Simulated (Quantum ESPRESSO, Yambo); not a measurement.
Related calculations, starting from Diamond (Fd-3m, 2 atoms a cell).

```cif
data_structure
_symmetry_space_group_name_H-M 'P 1'
_symmetry_Int_Tables_number 1
_cell_length_a 2.5221
_cell_length_b 2.5221
_cell_length_c 2.5221
_cell_angle_alpha 60.000
_cell_angle_beta 60.000
_cell_angle_gamma 60.000
_cell_volume 11.34
loop_
_atom_site_label
_atom_site_type_symbol
_atom_site_fract_x
_atom_site_fract_y
_atom_site_fract_z
_atom_site_occupancy
C1 C 0.00000 0.00000 0.00000 1
C2 C 0.25000 0.25000 0.25000 1
```

The cell and positions come from the Crystallography Open Database and are kept as given unless a step says otherwise.

G0W0 on PBE (6×6×6 mesh, Godby-Needs plasmon pole) with the screening cutoff raised and the other setting held. Program: Yambo 5.3.0.

| run | 1000 × cutoff^(−3/2) (eV^(−3/2)) | G0W0 gap (eV) |
| --- | --- | --- |
| 37 bands, screening to 442.2 eV | 0.1075 | 5.510 |
| 37 bands, screening to 353.7 eV | 0.1503 | 5.505 |
| 37 bands, screening to 285.7 eV | 0.2071 | 5.504 |
| 37 bands, screening to 88.4 eV | 1.203 | 5.237 |

Fit the values against 1000 × cutoff^(−3/2) by a straight line and predict the withheld run, 37 bands, screening to 142.9 eV (1000 × cutoff^(−3/2) = 0.5854). How good is the prediction?

Least squares: the means are x = 0.417 and y = 5.439 eV; Σ(x − x̄)(y − ȳ) = -0.2123 and Σ(x − x̄)² = 0.829, so the slope is -0.2561.

G0W0: 5.546 −0.2561 x eV, with an r.m.s. residual of 0.007 eV. It predicts 5.396 eV; the run gave 5.456 eV, a miss of +0.060 eV, 22 % of the range of the series. The form is too simple for this series: the cheapest rung is not yet where the law holds.

With all rows in place the slope between neighbours lies between -0.3549 and -0.009005, so the series is no line and its intercept is not to be trusted; the two rows nearest to it give 5.524 eV.

Bands and cutoff are coupled, so one setting never gives the basis limit.

Limits: not at the basis limit; coarse k mesh.

Measured cost of this study's runs, whether or not they are used above (PBE, C, 2 atoms, cutoff 74 Ry), all on 4 MPI ranks of Arm Neoverse V1, shared host:

| program | run | k-mesh | bands | wall time |
| --- | --- | --- | --- | --- |
| Quantum ESPRESSO's pw.x | SCF | 10×10×10 | – | 2.1 s |
| Quantum ESPRESSO's pw.x | states at fixed density | 6×6×6 | 137 | 5.1 s |

Each time is that of one step. Some steps read the files of earlier runs, which need not all be listed here.

[Paths, hosts, dates, memory and timing lines, banners, echoed tables and standing remarks are left out of the program output.]

[Logs are printed without paths, hosts, clocks, repeated set-up lines and the standing remarks that a program may print on its own settings, such as how far it seeks lower states.]

[Runs of the session that timed out or met a known fault of the program may be left out.]

[Hosts, paths, dates, database ids (printed as entryN), source tags and the programs' standing remarks are cut or masked in the printed files.]

[This study's Quantum ESPRESSO runs used version 7.5.]
